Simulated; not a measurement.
Planning a run of the program on PPbS3 (P2_1/c). The input:

```yaml
crystal:
  lattice:
    - [6.7201288317, 0.0, 0.0]
    - [0.0, 7.54168117, 0.0]
    - [-6.4445218151, 0.0, 9.405765524]
  atoms:
    - { symbol: P, position: [0.37214592, 0.39146235, 0.93454498] }
    - { symbol: P, position: [0.37214592, 0.10853765, 0.43454498] }
    - { symbol: P, position: [0.62785408, 0.60853765, 0.06545502] }
    - { symbol: P, position: [0.62785408, 0.89146235, 0.56545502] }
    - { symbol: Pb, position: [0.28345885, 0.87921129, 0.74889523] }
    - { symbol: Pb, position: [0.71654115, 0.37921129, 0.75110477] }
    - { symbol: Pb, position: [0.71654115, 0.12078871, 0.25110477] }
    - { symbol: Pb, position: [0.28345885, 0.62078871, 0.24889523] }
    - { symbol: S, position: [0.77680233, 0.80977658, 0.46243223] }
    - { symbol: S, position: [0.41051231, 0.79992893, 0.05934958] }
    - { symbol: S, position: [0.41051231, 0.70007107, 0.55934958] }
    - { symbol: S, position: [0.22319767, 0.30977658, 0.03756777] }
    - { symbol: S, position: [0.1348319, 0.49586517, 0.74069272] }
    - { symbol: S, position: [0.1348319, 0.00413483, 0.24069272] }
    - { symbol: S, position: [0.58948769, 0.20007107, 0.94065042] }
    - { symbol: S, position: [0.22319767, 0.19022342, 0.53756777] }
    - { symbol: S, position: [0.8651681, 0.50413483, 0.25930728] }
    - { symbol: S, position: [0.58948769, 0.29992893, 0.44065042] }
    - { symbol: S, position: [0.8651681, 0.99586517, 0.75930728] }
    - { symbol: S, position: [0.77680233, 0.69022342, 0.96243223] }
kpoints:
  mp_grid: { grid: [4, 4, 2] }
  band_path:
    path:
      - [0.0, 0.0, 0.0]
      - [0.0, 0.5, 0.0]
      - [0.0, 0.5, 0.5]
      - [0.0, 0.0, 0.5]
      - [-0.5, 0.0, 0.5]
      - [-0.5, 0.5, 0.5]
      - [-0.5, 0.5, 0.0]
      - [-0.5, 0.0, 0.0]
      - [-0.15, 0.0, 0.15]
      - [-0.5, 0.3, 0.0]
      - [-0.5, 0.35, 0.0]
    npoints: 1
hamiltonian:
  xc: hse06
scf:
  occupations: { method: fixed }
  n_extra_bands: 10
output:
  eigenvalues: true
```

```sh
dft run input.yaml --threads 24 --pin off --max-ram 82944MiB --backend cuda --events-out ev --progress --plain --runs-dir out --devices 1 --max-vram 78GiB
```

Q: How long will it take on 1 × NVIDIA GB200 (shared by 2 runs) with 24 threads of Arm Neoverse V2, shared host, and how much memory?

It took 34 s; on shared hardware allow 17 s to 69 s. Peak host memory was 3.5 GiB. The sizes that set the cost: 9317 plane waves a state, 18 irreducible k points and 14 SCF cycles.

Exact exchange couples every pair of k points and filled bands, so it costs far more than a semilocal run.

[Paths, hosts, dates, memory and timing lines, banners, echoed tables and standing remarks are left out of the program output.]

[Logs are printed without paths, hosts, clocks, repeated set-up lines and the standing remarks that a program may print on its own settings, such as how far it seeks lower states.]

[Runs of the session that timed out or met a known fault of the program may be left out.]

[Cells called generated may have been cut or substituted from an entry of the Crystallography Open Database or the Materials Project.]

[Hosts, paths, dates, database ids (printed as entryN), source tags and the programs' standing remarks are cut or masked in the printed files.]
